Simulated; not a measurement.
# A breaking trace: apex to apex contact, between Au (111) faces with pyramids, part 6 of 6

Wanted: the geometry, energy and conductance at each step of a pull.

The experiment to be reproduced. At 4.2 K the conductance histogram of gold contacts is dominated by one sharp peak at 1 G0 (Thijssen et al., Phys. Rev. Lett. (2006), arXiv:cond-mat/0509376).

DFT PBE, plane waves, PAW; relaxation of a junction, electrodes held but for their tips (the session's first sound run).

So far, conductance of the junction (G₀): step 3 (the open system, displacement -1 Å) 1.09; step 5 (displacement -0.7 Å) 1.03; step 7 (displacement -0.4 Å) 0.993; step 9 (displacement -0.1 Å) 0.969; step 11 (displacement 0.3 Å) 0.955.

### 14. Transmission, displacement 0.7 Å

This step: DFT PBE, plane waves, PAW; transmission of a junction between electrodes.

The transmission is computed for this geometry in the same way.

input.yaml reads:

```yaml
crystal:
  lattice:
    - [8.8246926292, 0.0, 0.0]
    - [4.4123463146, 7.6424079975, 0.0]
    - [0.0, 0.0, 24.6271530704]
  atoms:
    - { symbol: Au, position: [0.722222222, 0.722222222, 0.0] }
    - { symbol: Au, position: [0.722222222, 0.055555556, 0.0] }
    - { symbol: Au, position: [0.722222222, 0.388888889, 0.0] }
    - { symbol: Au, position: [0.055555556, 0.722222222, 0.0] }
    - { symbol: Au, position: [0.0555555557, 0.0555555557, 0.0] }
    - { symbol: Au, position: [0.0555555557, 0.3888888887, 0.0] }
    - { symbol: Au, position: [0.388888889, 0.722222222, 0.0] }
    - { symbol: Au, position: [0.3888888887, 0.0555555557, 0.0] }
    - { symbol: Au, position: [0.388888889, 0.388888889, 0.0] }
    - { symbol: Au, position: [0.8333333333, 0.8333333333, 0.097525569] }
    - { symbol: Au, position: [0.833333333, 0.166666667, 0.097525569] }
    - { symbol: Au, position: [0.833333333, 0.5, 0.097525569] }
    - { symbol: Au, position: [0.166666667, 0.833333333, 0.097525569] }
    - { symbol: Au, position: [0.1666666667, 0.1666666667, 0.097525569] }
    - { symbol: Au, position: [0.166666667, 0.5, 0.097525569] }
    - { symbol: Au, position: [0.5, 0.833333333, 0.097525569] }
    - { symbol: Au, position: [0.5, 0.166666667, 0.097525569] }
    - { symbol: Au, position: [0.5, 0.5, 0.097525569] }
    - { symbol: Au, position: [0.9444444443, 0.9444444443, 0.195051138] }
    - { symbol: Au, position: [0.944444444, 0.277777778, 0.195051138] }
    - { symbol: Au, position: [0.9444444443, 0.6111111113, 0.195051138] }
    - { symbol: Au, position: [0.277777778, 0.944444444, 0.195051138] }
    - { symbol: Au, position: [0.277777778, 0.277777778, 0.195051138] }
    - { symbol: Au, position: [0.277777778, 0.611111111, 0.195051138] }
    - { symbol: Au, position: [0.6111111113, 0.9444444443, 0.195051138] }
    - { symbol: Au, position: [0.611111111, 0.277777778, 0.195051138] }
    - { symbol: Au, position: [0.611111111, 0.611111111, 0.195051138] }
    - { symbol: Au, position: [0.3894234042, 0.3894234042, 0.285918333] }
    - { symbol: Au, position: [0.7211531916, 0.3894234042, 0.285918333] }
    - { symbol: Au, position: [0.3894234042, 0.7211531916, 0.285918333] }
    - { symbol: Au, position: [0.5, 0.5, 0.3749077687] }
    - { symbol: Au, position: [0.5, 0.5, 0.5275666623] }
    - { symbol: Au, position: [0.6105765958, 0.6105765958, 0.616556098] }
    - { symbol: Au, position: [0.2788468084, 0.6105765958, 0.616556098] }
    - { symbol: Au, position: [0.6105765958, 0.2788468084, 0.616556098] }
    - { symbol: Au, position: [0.388888889, 0.388888889, 0.707423293] }
    - { symbol: Au, position: [0.388888889, 0.722222222, 0.707423293] }
    - { symbol: Au, position: [0.3888888887, 0.0555555557, 0.707423293] }
    - { symbol: Au, position: [0.722222222, 0.388888889, 0.707423293] }
    - { symbol: Au, position: [0.722222222, 0.722222222, 0.707423293] }
    - { symbol: Au, position: [0.722222222, 0.055555556, 0.707423293] }
    - { symbol: Au, position: [0.0555555557, 0.3888888887, 0.707423293] }
    - { symbol: Au, position: [0.055555556, 0.722222222, 0.707423293] }
    - { symbol: Au, position: [0.0555555557, 0.0555555557, 0.707423293] }
    - { symbol: Au, position: [0.5, 0.5, 0.804948862] }
    - { symbol: Au, position: [0.5, 0.833333333, 0.804948862] }
    - { symbol: Au, position: [0.5, 0.166666667, 0.804948862] }
    - { symbol: Au, position: [0.833333333, 0.5, 0.804948862] }
    - { symbol: Au, position: [0.8333333333, 0.8333333333, 0.804948862] }
    - { symbol: Au, position: [0.833333333, 0.166666667, 0.804948862] }
    - { symbol: Au, position: [0.166666667, 0.5, 0.804948862] }
    - { symbol: Au, position: [0.166666667, 0.833333333, 0.804948862] }
    - { symbol: Au, position: [0.1666666667, 0.1666666667, 0.804948862] }
    - { symbol: Au, position: [0.611111111, 0.611111111, 0.902474431] }
    - { symbol: Au, position: [0.6111111113, 0.9444444443, 0.902474431] }
    - { symbol: Au, position: [0.611111111, 0.277777778, 0.902474431] }
    - { symbol: Au, position: [0.9444444443, 0.6111111113, 0.902474431] }
    - { symbol: Au, position: [0.9444444443, 0.9444444443, 0.902474431] }
    - { symbol: Au, position: [0.944444444, 0.277777778, 0.902474431] }
    - { symbol: Au, position: [0.277777778, 0.611111111, 0.902474431] }
    - { symbol: Au, position: [0.277777778, 0.944444444, 0.902474431] }
    - { symbol: Au, position: [0.277777778, 0.277777778, 0.902474431] }
kpoints:
  mp_grid: { grid: [4, 4, 1] }
scf:
  occupations: { method: fermi_dirac, width: 0.1 }
hamiltonian:
  xc: pbe
output:
  transmission:
    leads: [[53, 0]]
    e_range: [-0.28, 0.28]
    de: 0.035
    kmesh: [4, 4]
  write_potential: true
  write_density: true
  volumetric_format: npy
```

Started as:

```console
$ dft run input.yaml --threads 8 --pin off --max-ram 20480MiB --backend cpu --events-out ev --progress --plain --runs-dir out
```

Numbers of over 12 decimals in the logs are rounded to 6 here.

Log:

```text
[...]
Crystal: 62 atoms, lattice volume = 1660.902 Å³
Basis set: ecut = 420 eV, 32453 PW (Γ)
Bands: 707, of which v1, the nominal top of the filled ones, is band 589 counted from 1 (588 counted from 0)
Symmetry: 12 space group operations
[...]
k-points: 4 of 16
[...]
--- Transmission ---
  basis      : 595 plane waves across, 36 finite elements along
  points     : 4, standing for a mesh of 4 x 4
[...]
filled         : 6.0 meV over the level at which it is neutral
    channels       : 7.687500e0 a spin
[...]
junction   : crystal 0 to crystal 0, -0.50 to 21.72 Å
    transmission   : 6.515935e-1 a spin
[...]
resistance     : 1.2215e-2 Ω µm² beyond half of each lead's own
[key lines of the parts left out:]
SCF converged after 8 iterations
Free energy (F): -815248.440284 eV
Fermi energy:    11.149151 eV
```

It took 19 min on 8 threads of Arm Neoverse V2, shared host; peak memory 14 GiB.

Transmission, one spin against energy, zero at the Fermi level:

| energy (eV) | transmission, one spin |
| --- | --- |
| -0.280 | 0.524 |
| -0.245 | 0.542 |
| -0.210 | 0.551 |
| -0.175 | 0.571 |
| -0.140 | 0.584 |
| -0.105 | 0.603 |
| -0.070 | 0.623 |
| -0.035 | 0.639 |
| 0.000 | 0.652 |
| 0.035 | 0.668 |
| 0.070 | 0.708 |
| 0.105 | 0.699 |
| 0.140 | 0.710 |
| 0.175 | 0.729 |
| 0.210 | 0.664 |
| 0.245 | 0.511 |
| 0.280 | 0.496 |

The conductance is 0.652 G₀. The conductance is 0.68 times that of the last run that gave one. The lead's Hamiltonian steps by 42.7 meV, which the program calls too much for a lead. The largest term of the program's error estimate is 236 %, from the steps of its leads' Hamiltonians or their offsets.

### 15. The series together

Times are for 8 threads of Arm Neoverse V2, shared host. Results by setting:

```
no.  displacement (Å)  conductance at 300 K (G₀)    time  memory (GiB)
  1                -1                      1.094  17 min            13
  2              -0.7                      1.035  16 min            13
  3              -0.4                     0.9927  16 min            13
  4              -0.1                     0.9686  16 min            13
  5               0.3                     0.9554  16 min            14
  6               0.7                     0.6521  19 min            14
```

The runs together. Table of transmission by energy, zero at the Fermi level:

```csv
energy (eV),-1,-0.7,-0.4,-0.1,0.3,0.7
-0.280,1.07,1.04,1.03,1.01,0.985,0.524
-0.245,1.08,1.05,1.03,1.00,0.978,0.542
-0.210,1.09,1.05,1.02,0.999,0.973,0.551
-0.175,1.09,1.05,1.02,0.992,0.970,0.571
-0.140,1.09,1.05,1.01,0.988,0.968,0.584
-0.105,1.10,1.05,1.01,0.982,0.964,0.603
-0.070,1.10,1.04,1.00,0.976,0.961,0.623
-0.035,1.10,1.04,0.999,0.973,0.959,0.639
0.000,1.10,1.04,0.994,0.969,0.957,0.652
0.035,1.09,1.03,0.987,0.962,0.953,0.668
0.070,1.09,1.02,0.980,0.956,0.949,0.708
0.105,1.08,1.01,0.969,0.946,0.942,0.699
0.140,1.06,0.994,0.951,0.931,0.931,0.710
0.175,1.03,0.959,0.918,0.901,0.912,0.729
0.210,0.873,0.811,0.778,0.779,0.836,0.664
0.245,1.01,0.986,0.992,0.996,0.939,0.511
0.280,1.13,1.09,1.03,0.953,0.842,0.496
```

### 16. What came out

| Quantity | Value |
| --- | --- |
| conductance at -1.0 Å | 1.09 G₀ |
| conductance at -0.7 Å | 1.03 G₀ |
| conductance at -0.4 Å | 0.993 G₀ |
| conductance at -0.1 Å | 0.969 G₀ |
| conductance at 0.3 Å | 0.955 G₀ |
| conductance at 0.7 Å | 0.652 G₀ |
| largest mean force between two steps, from the relaxed energies | 1.58 nN |
| conductance of the contact, histogram peak, measured | 1 G₀ (Thijssen et al., Phys. Rev. Lett. (2006), arXiv:cond-mat/0509376) |

The computed conductance ahead of the peak force of 0.97 G₀ stands against 1 G₀ measured, 0.97 times the nearest measured value. One ideal geometry is set against a histogram over many junctions. Along the trace the conductance goes from 1.09 G₀ to 0.652 G₀. The mean force, from the relaxations' energies at zero smearing, peaks at 1.58 nN between -0.1 and 0.3 Å, and it has not fallen to half of that by the last step, so the contact still bears load. Only 8 atoms are free, and every relaxation keeps 12 symmetry operations or more, which bars some slips and sideways moves. On the relaxations' thin mesh such forces are good to some tenths of a nN. Each step is relaxed from the one before without thermal motion; a real trace also samples thermal rearrangements. Transport is coherent and elastic here: the atoms are frozen, so scattering by vibrations plays no part. The free region is short: held atoms still bear up to 0.7 eV/Å after a relaxation. Spin-orbit coupling is left out, which matters for the bands of heavy atoms. In 6 runs the program finds the step of the lead's Hamiltonian too large, so longer leads may change the transmission. One term of the program's error estimate for a conductance, of a junction or of the perfect wire, reaches 236 % in this session.

[Logs are printed without paths, hosts, clocks, repeated set-up lines and the standing remarks that a program may print on its own settings, such as how far it seeks lower states.]

[Hosts, paths, dates, database ids (printed as entryN), source tags and the programs' standing remarks are cut or masked in the printed files.]
